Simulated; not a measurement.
# YbAs: does it carry moments?

Several magnetic starts are tried on YbAs.

Main program and level: unnamed code; PBE with U = 5.4 eV on Yb f; plane waves, collinear spin, no spin–orbit coupling.

### 1. The structure

It takes space group Fm-3m (No. 225, cubic). The conventional cell has a = 5.698 Å, b = 5.698 Å, c = 5.698 Å, α = 90.00°, β = 90.00°, γ = 90.00°. Nearest to Yb lie 6 As at 2.85 Å. Nearest to As lie 6 Yb at 2.85 Å. Farther neighbours are not listed.

Open 4f shells have many stationary orbital fillings and no spin–orbit coupling acts here, so energy differences of a few meV can stem from the filling and not from the order.

### 2. A first run with parallel moments

One run in the crystal's own cell, under PBE with U = 5.4 eV on Yb f, shows which elements keep a moment. Transition or f elements with 0.3 μB or more enter the spin model; moments induced on other atoms do not.

The input, input.yaml:

```yaml
crystal:
  lattice:
    - [0.0, 2.849, 2.849]
    - [2.849, 0.0, 2.849]
    - [2.849, 2.849, 0.0]
  atoms:
    - { symbol: Yb, position: [0.0, 0.0, 0.0], spin: 1.0 }
    - { symbol: As, position: [0.5, 0.5, 0.5] }
magnetization:
  spin_polarized: true
kpoints:
  mp_grid: { grid: [12, 12, 12] }
hamiltonian:
  xc: pbe
  hubbard: { sites: [{ species: Yb, l: f, u_eff: 5.4 }] }
scf:
  occupations: { method: fermi_dirac, width: 0.1 }
output:
  eigenvalues: true
```

The run is started by

```sh
$ dft run input.yaml --threads 2 --pin off --max-ram 5120MiB --backend cpu --events-out ev --progress --plain --runs-dir out
```

Numbers of over 12 decimals in the logs are rounded to 6 here.

Log:

```text
Yb: projections on atomic orbitals take those of the free atom [Kr 4d10] 4f14 5s2 5p6 5d0 6s2, of charge +0.00 (hamiltonian.pseudopotentials.projection_atoms); the dataset's partial waves leave at most 1.5e-4 of an orbital's norm unspanned inside its sphere
As: projections on atomic orbitals take those of the free atom [Ar] 3d10 4s2 4p3, of charge +0.00 (hamiltonian.pseudopotentials.projection_atoms); the dataset's partial waves leave at most 1.7e-6 of an orbital's norm unspanned inside its sphere
Engine: dft, aarch64-unknown-linux-gnu
Pseudopotentials: kind: paw
Pseudopotential: Yb, paw, valence charge 24, recommended cutoff 420 eV (normal), Yb.paw
Pseudopotential: As, paw, valence charge 15, recommended cutoff 420 eV (normal), As.paw
Functional definition: PBE
  parameter kappa = 0.804
  parameter beta = 0.066725
  exchange = pbe_x(kappa = kappa, mu = beta*pi^2/3)
  correlation = pbe_c(beta = beta)
Crystal: 2 atoms, lattice volume = 46.250 Å³
Basis set: ecut = 420 eV, 893 PW (Γ)
Bands: 26, of which v1, the nominal top of the filled ones, is band 20 counted from 1 (19 counted from 0)
Symmetry: 48 space group operations
Space group: Fm-3m (ITA 225), of the structure as read, at distance tolerance 3.6e-5 Å
Magnetic group: BNS 225.116 (UNI 1618), of the structure as read, at distance tolerance 3.6e-5 Å
k-points: 72 of 1728
Non-local potential: Yb, projectors of the file, l = 0: 3, l = 1: 2, l = 2: 2, l = 3: 3
Non-local potential: As, projectors of the file, l = 0: 2, l = 1: 2, l = 2: 3, l = 3: 1
PAW form: soft (Blöchl's): semilocal exchange-correlation on the pseudo side does not see the compensation charge
PAW one-centre angular grid: Yb, 590 points (default); XC on 64 Gauss nodes
PAW one-centre angular grid: As, 590 points (default); XC on 64 Gauss nodes
Initial density: superposition of atomic densities (chi_scale 0.1, normalization cell)
Initial wavefunctions: pseudopotential atomic-orbital guess
Functional: x = pbe(κ = 0.804, μ = 0.219515), c = pbe(β = 0.066725)
iter 1 solved again at ethr=7.38e-4 eV; its pass at ethr=3.10e-3 eV (dr2=2.88e-1 eV) is discarded
SCF iter   1: F=—  HF=-18652.345700 eV  |F-HF|=—  |Δ(HF+E_count)|=         —  Δρ=4.97e-2 (↑4.97e-2 ↓3.52e-2)  dr2=3.71e0  dr2_m=2.69e-2  M=0.879 μB ∫|m|=0.879 μB  β_m=0.30  ethr=7.38e-4  ⟨swp⟩=1.4  Hψ=21283  notcnv=0
preconditioner: auto → Kerker (q_TF=auto, 2.652 Å⁻¹)  [metal: Δε(μ)=0.006 eV  Ē_g=12.645 eV  σ=0.100 eV  W_gap=0.01  n_scr=14 (ndim 8)  ℏωp=28.4 eV  f_vac=0.000  D(μ)=0.87/eV (n_scr^D=0)]
spin=Collinear: Kerker preconditioning applied to the charge; magnetization (m = ρ↑ − ρ↓) channel mixes plain (no charge-response kernel on spin).
[...]
SCF iter   6: F=—  HF=-18652.563061 eV  |F-HF|=—  |Δ(HF+E_count)|=   1.60e-4  Δρ=1.07e-4 (↑1.07e-4 ↓1.03e-4)  dr2=1.33e-5  dr2_m=4.61e-9  M=-0.000 μB ∫|m|=0.000 μB  β_m=0.87  ethr=4.82e-7  ⟨swp⟩=2.0  Hψ=6338  notcnv=0
SCF iter   7: F=—  HF=-18652.563054 eV  |F-HF|=—  |Δ(HF+E_count)|=   6.94e-6  Δρ=2.65e-5 (↑2.65e-5 ↓2.63e-5)  dr2=2.00e-6  dr2_m=3.98e-10  M=-0.000 μB ∫|m|=0.000 μB  β_m=0.81  ethr=3.40e-8  ⟨swp⟩=2.2  Hψ=6449  notcnv=0
SCF iter   8: F=—  HF=-18652.563052 eV  |F-HF|=—  |Δ(HF+E_count)|=   1.19e-6  Δρ=5.55e-6 (↑5.34e-6 ↓5.55e-6)  dr2=1.15e-7  dr2_m=1.75e-11  M=-0.000 μB ∫|m|=0.000 μB  β_m=0.70  ethr=5.12e-9  ⟨swp⟩=2.2  Hψ=6606  notcnv=0
SCF iter   9: F=-18652.563052 eV  HF=-18652.563052 eV  |F-HF|=6.94e-9  |Δ(HF+E_count)|=   8.46e-8  Δρ=2.67e-6 (↑2.67e-6 ↓2.57e-6)  dr2=1.29e-8  dr2_m=3.84e-12  M=-0.000 μB ∫|m|=0.000 μB  ethr=2.56e-10  ⟨swp⟩=7.4  Hψ=15149  notcnv=0
SCF 1 converged in 9 iterations: F = -18652.563052 eV  dr2 = 1.29e-8
[...]
SCF converged after 28 iterations (19 of them in the search for the orbital order of the open f shells)
Stability not told: one more pass did not bear out a value that the check read (along that value's direction the trial steps together read 9.1e-1, that pass 1.3e0); the value that it reports is 5.4e-1: no lower mode is shown, and none is ruled out
Magnetization: -0.0000 μB (19.5000 up, 19.5000 down)
Absolute magnetization: 0.0000 μB (∫|ρ↑−ρ↓|, with the PAW one-centre terms)
Spin contamination: 0.0000 ħ² per cell (⟨S²⟩ above its minimum at these occupations)
Per-site moments (μB) at R_I (Å): [(-6.894012834083819e-7, 1.1752125), (-1.9349763685417995e-6, 1.1752125)]
Free energy (F): -18652.563052 eV
Harris-Foulkes:  -18652.563052 eV  (|F-HF|=6.94e-9)
Internal energy: -18652.498726 eV  (E = F + TS)
E sigma→0 (E₀):  -18652.530889 eV
Entropy (-TS):   -0.064327 eV (-32.163 meV/atom)
Fermi energy:    12.027208 eV
--- Per-component energies (eV) ---
  E_band       = -144.345463
  E_kinetic    = 465.107839
  E_local      = -7345.038118  (includes V_loc(G=0)·N_el)
  E_nonlocal   = -123.274776
  E_hartree    = 3416.001138
  E_xc         = -245.872972
  E_vxc        = -287.102329  (∫ρ·V_xc dr)
  E_hubbard    = 0.570017  (on-site DFT+U / exact-exchange correction)
  E_vhub       = -36.077488  (the Hubbard potential's part of the band-sum identity)
  E_paw        = -9188.155823  (= ΣΔE_a)
  E_vpaw       = 350.045973  (= ΣTr[D̂ρ^β])
  E_aug_tail   = 0.000011  (compensation charges beyond the density's cutoff)
  E_ewald      = -5631.836041
  E_smearing   = -0.064327  (= −TS)
  E_closure    = 0.000000  (closes the sum)
  Σ components = -18652.563052   (vs F -18652.563052, Δ=0.00e0)
--- Band table (eV; the first three rows and the last of 144) ---
  k-point 0 ↑: bands = [... 16 lower, 11.0089, 13.7434, 13.7434, 13.7434, 15.4260, 15.4260, 15.4260, 16.5362, ... 2 higher]
  k-point 1 ↑: bands = [... 16 lower, 11.0091, 13.0599, 13.4028, 13.4028, 15.5904, 15.6082, 15.6082, 16.9578, ... 2 higher]
  k-point 2 ↑: bands = [... 16 lower, 11.0098, 12.0182, 12.7698, 12.7698, 15.6981, 16.0120, 16.0120, 17.9593, ... 2 higher]
  k-point 71 ↓: bands = [... 16 lower, 11.0438, 11.0438, 11.0626, 11.3012, 16.8364, 16.8364, 17.4605, 19.7404, ... 2 higher]
Occupation matrices written to <dir>
```

Wall time 96 s (2 threads of Arm Neoverse V1, shared host); peak memory 0.56 GiB; 3.1 min of CPU time.

The column dr2 measures how far the density is from self-consistency, as an energy; F and HF (Harris–Foulkes) agree once it is small.

No atom keeps a moment above 0.05 μB.

The run ends non-magnetic; no element reaches 0.3 μB.

### 3. Parallel start

The parallel start is run again with a narrower occupation width, which is kinder to small moments.

Edit input.yaml of step 2 so:

```diff
@@ -16,3 +16,3 @@
 scf:
-  occupations: { method: fermi_dirac, width: 0.1 }
+  occupations: { method: fermi_dirac, width: 0.08 }
 output:
```

Log:

```text
[...]
Crystal: 2 atoms, lattice volume = 46.250 Å³
Basis set: ecut = 420 eV, 893 PW (Γ)
Bands: 26, of which v1, the nominal top of the filled ones, is band 20 counted from 1 (19 counted from 0)
[... 1 set-up line left out ...]
[...]
k-points: 72 of 1728
[...]
SCF iter  10: F=-18652.551432 eV  HF=-18652.551432 eV  |F-HF|=3.06e-10  |Δ(HF+E_count)|=   3.90e-9  Δρ=8.91e-7 (↑8.16e-7 ↓8.91e-7)  dr2=1.26e-9  dr2_m=1.80e-12  M=-0.000 μB ∫|m|=0.000 μB  ethr=7.68e-11  ⟨swp⟩=2.0  Hψ=11203  notcnv=0
SCF 1 converged in 10 iterations: F = -18652.551432 eV  dr2 = 1.26e-9
[...]
SCF converged after 29 iterations (19 of them in the search for the orbital order of the open f shells)
Stability not told: four more passes, on both sides of the state, did not bear out a value that the check read (what they give back stands 2.1e-1 off what the trial steps together say and has a step dependence of 4.4e-4, where 9.1e-2 is allowed for the two together; they point to 9.3e-1, and to 7.3e-1 with those two taken off, where more than the noise floor of 1.6e-4 is asked); the value that it reports is 5.4e-1: no lower mode is shown, and none is ruled out
an eigenvalue changed by more than its tolerance at an iteration that met the thresholds in force, so the SCF went on 1 time: the last check found none over its tolerance
Magnetization: -0.0000 μB (19.5000 up, 19.5000 down)
Absolute magnetization: 0.0000 μB (∫|ρ↑−ρ↓|, with the PAW one-centre terms)
[...]
Per-site moments (μB) at R_I (Å): [(-6.613571514579033e-7, 1.1752125), (-8.197413777156481e-7, 1.1752125)]
Free energy (F): -18652.551432 eV
[...]
Internal energy: -18652.509857 eV  (E = F + TS)
E sigma→0 (E₀):  -18652.530644 eV
Entropy (-TS):   -0.041576 eV (-20.788 meV/atom)
Fermi energy:    12.020729 eV
[...]
--- Band table (eV; the first three rows and the last of 144) ---
  k-point 0 ↑: bands = [... 16 lower, 11.0132, 13.7433, 13.7433, 13.7433, 15.4269, 15.4269, 15.4269, 16.5372, ... 2 higher]
  k-point 1 ↑: bands = [... 16 lower, 11.0135, 13.0603, 13.4029, 13.4029, 15.5912, 15.6091, 15.6091, 16.9587, ... 2 higher]
  k-point 2 ↑: bands = [... 16 lower, 11.0141, 12.0200, 12.7702, 12.7702, 15.6987, 16.0130, 16.0130, 17.9601, ... 2 higher]
  k-point 71 ↓: bands = [... 16 lower, 11.0490, 11.0490, 11.0683, 11.3043, 16.8370, 16.8370, 17.4614, 19.7417, ... 2 higher]
Occupation matrices written to <dir>
```

Run time: 1.7 min. Hardware: 2 threads; peak memory 0.56 GiB; 3.3 min of CPU time.

No atom keeps a moment above 0.05 μB.

The run ends non-magnetic.

### 4. Compensated q=(0,0,1/2) +− start

Some crystals lose a parallel moment but keep an opposed one, so this pattern is tried.

input.yaml, the sections that differ from step 3:

```yaml
crystal:
  lattice:
    - [0.0, 2.849, 2.849]
    - [2.849, 0.0, 2.849]
    - [5.698, 5.698, 0.0]
  atoms:
    - { symbol: Yb, position: [0.0, 0.0, 0.0], spin: 1.0 }
    - { symbol: Yb, position: [0.0, 0.0, 0.5], spin: -1.0 }
    - { symbol: As, position: [0.5, 0.5, 0.25] }
    - { symbol: As, position: [0.5, 0.5, 0.75] }
kpoints:
  mp_grid: { grid: [12, 12, 6] }
output:
  eigenvalues: true
  write_density: true
  write_potential: true
  elf: true
  volumetric_format: npy
# magnetization, hamiltonian, scf: as in step 3
```

Log:

```text
Yb: projections on atomic orbitals take those of the free atom [Kr 4d10] 4f14 5s2 5p6 5d0 6s2, of charge +0.00 (hamiltonian.pseudopotentials.projection_atoms); the dataset's partial waves leave at most 1.5e-4 of an orbital's norm unspanned inside its sphere
As: projections on atomic orbitals take those of the free atom [Ar] 3d10 4s2 4p3, of charge +0.00 (hamiltonian.pseudopotentials.projection_atoms); the dataset's partial waves leave at most 1.7e-6 of an orbital's norm unspanned inside its sphere
[... 2 set-up lines left out ...]
[...]
SCF iter   8: F=—  HF=-37305.102865 eV  |F-HF|=—  |Δ(HF+E_count)|=   3.08e-6  Δρ=8.69e-6 (↑8.69e-6 ↓8.61e-6)  dr2=2.68e-7  dr2_m=8.29e-11  M=0.000 μB ∫|m|=0.000 μB  β_m=0.73  ethr=6.48e-8  ⟨swp⟩=2.6  Hψ=16246  notcnv=0
SCF iter   9: F=—  HF=-37305.102865 eV  |F-HF|=—  |Δ(HF+E_count)|=   5.45e-7  Δρ=1.19e-5 (↑1.18e-5 ↓1.19e-5)  dr2=7.37e-7  dr2_m=3.45e-11  M=0.000 μB ∫|m|=0.000 μB  β_m=0.74  ethr=1.28e-10  ⟨swp⟩=8.9  Hψ=43892  notcnv=0
Error: SIGTERM received: cancelled by the caller after 9 completed SCF iterations
```

Run time: 8.5 min. Hardware: 2 threads; peak memory 0.95 GiB.

The run was stopped unfinished when the time set aside for it ran out, so what it printed is not taken as a result.

### 5. Compensated q=(0,1/2,1/2) +− start

Some crystals lose a parallel moment but keep an opposed one, so this pattern is tried.

input.yaml, the sections that differ from step 4:

```yaml
crystal:
  lattice:
    - [0.0, 2.849, 2.849]
    - [5.698, 0.0, 5.698]
    - [5.698, 2.849, 2.849]
  atoms:
    - { symbol: Yb, position: [0.0, 0.0, 0.0], spin: 1.0 }
    - { symbol: Yb, position: [0.0, 0.5, 0.0], spin: -1.0 }
    - { symbol: As, position: [0.5, 0.0, 0.5] }
    - { symbol: As, position: [0.5, 0.5, 0.5] }
kpoints:
  mp_grid: { grid: [12, 12, 12] }
output:
  eigenvalues: true
# magnetization, hamiltonian, scf: as in step 4
```

Log:

```text
Yb: projections on atomic orbitals take those of the free atom [Kr 4d10] 4f14 5s2 5p6 5d0 6s2, of charge +0.00 (hamiltonian.pseudopotentials.projection_atoms); the dataset's partial waves leave at most 1.5e-4 of an orbital's norm unspanned inside its sphere
As: projections on atomic orbitals take those of the free atom [Ar] 3d10 4s2 4p3, of charge +0.00 (hamiltonian.pseudopotentials.projection_atoms); the dataset's partial waves leave at most 1.7e-6 of an orbital's norm unspanned inside its sphere
[... 2 set-up lines left out ...]
[...]
SCF iter   7: F=—  HF=-37304.555042 eV  |F-HF|=—  |Δ(HF+E_count)|=   9.59e-2  Δρ=1.40e-3 (↑1.30e-3 ↓1.40e-3)  dr2=3.61e-3  dr2_m=3.68e-5  M=-0.001 μB ∫|m|=1.816 μB  β_m=0.59  ethr=1.97e-5  ⟨swp⟩=3.2  Hψ=48125  notcnv=0
SCF iter   8: F=—  HF=-37304.681204 eV  |F-HF|=—  |Δ(HF+E_count)|=   1.26e-1  Δρ=3.33e-3 (↑2.72e-3 ↓3.33e-3)  dr2=1.42e-2  dr2_m=4.35e-3  M=0.003 μB ∫|m|=1.680 μB  β_m=0.55  ethr=4.62e-6  ⟨swp⟩=3.5  Hψ=57209  notcnv=0  recentre
SCF iter   9: F=—  HF=-37304.648855 eV  |F-HF|=—  |Δ(HF+E_count)|=   3.23e-2  Δρ=6.42e-4 (↑4.20e-4 ↓6.42e-4)  dr2=6.62e-4  dr2_m=3.47e-5  M=-0.002 μB ∫|m|=1.725 μB  β_m=0.58  ethr=4.62e-6  ⟨swp⟩=3.0  Hψ=45753  notcnv=0
```

Wall time 7.5 min (2 threads); peak memory 1.6 GiB.

The run was stopped unfinished when the time set aside for it ran out, so what it printed is not taken as a result.

### 6. Outcome

```
start “parallel +” : non-magnetic
```

**Reading.** YbAs keeps no moment at this level from any start that finished. Open 4f shells have many stationary orbital fillings and no spin–orbit coupling acts here, so energy differences of a few meV can stem from the filling and not from the order.

[Logs and program files are shortened in this print: banners, set-up blocks, solver, clock and traceback lines can be left out without a mark of their own.]

[Logs are printed without paths, hosts, clocks, repeated set-up lines and the standing remarks that a program may print on its own settings, such as how far it seeks lower states.]

[Hosts, paths, dates, database ids (printed as entryN), source tags and the programs' standing remarks are cut or masked in the printed files.]

[Where a cell is said to come from a database of computed structures, the database is the Materials Project.]
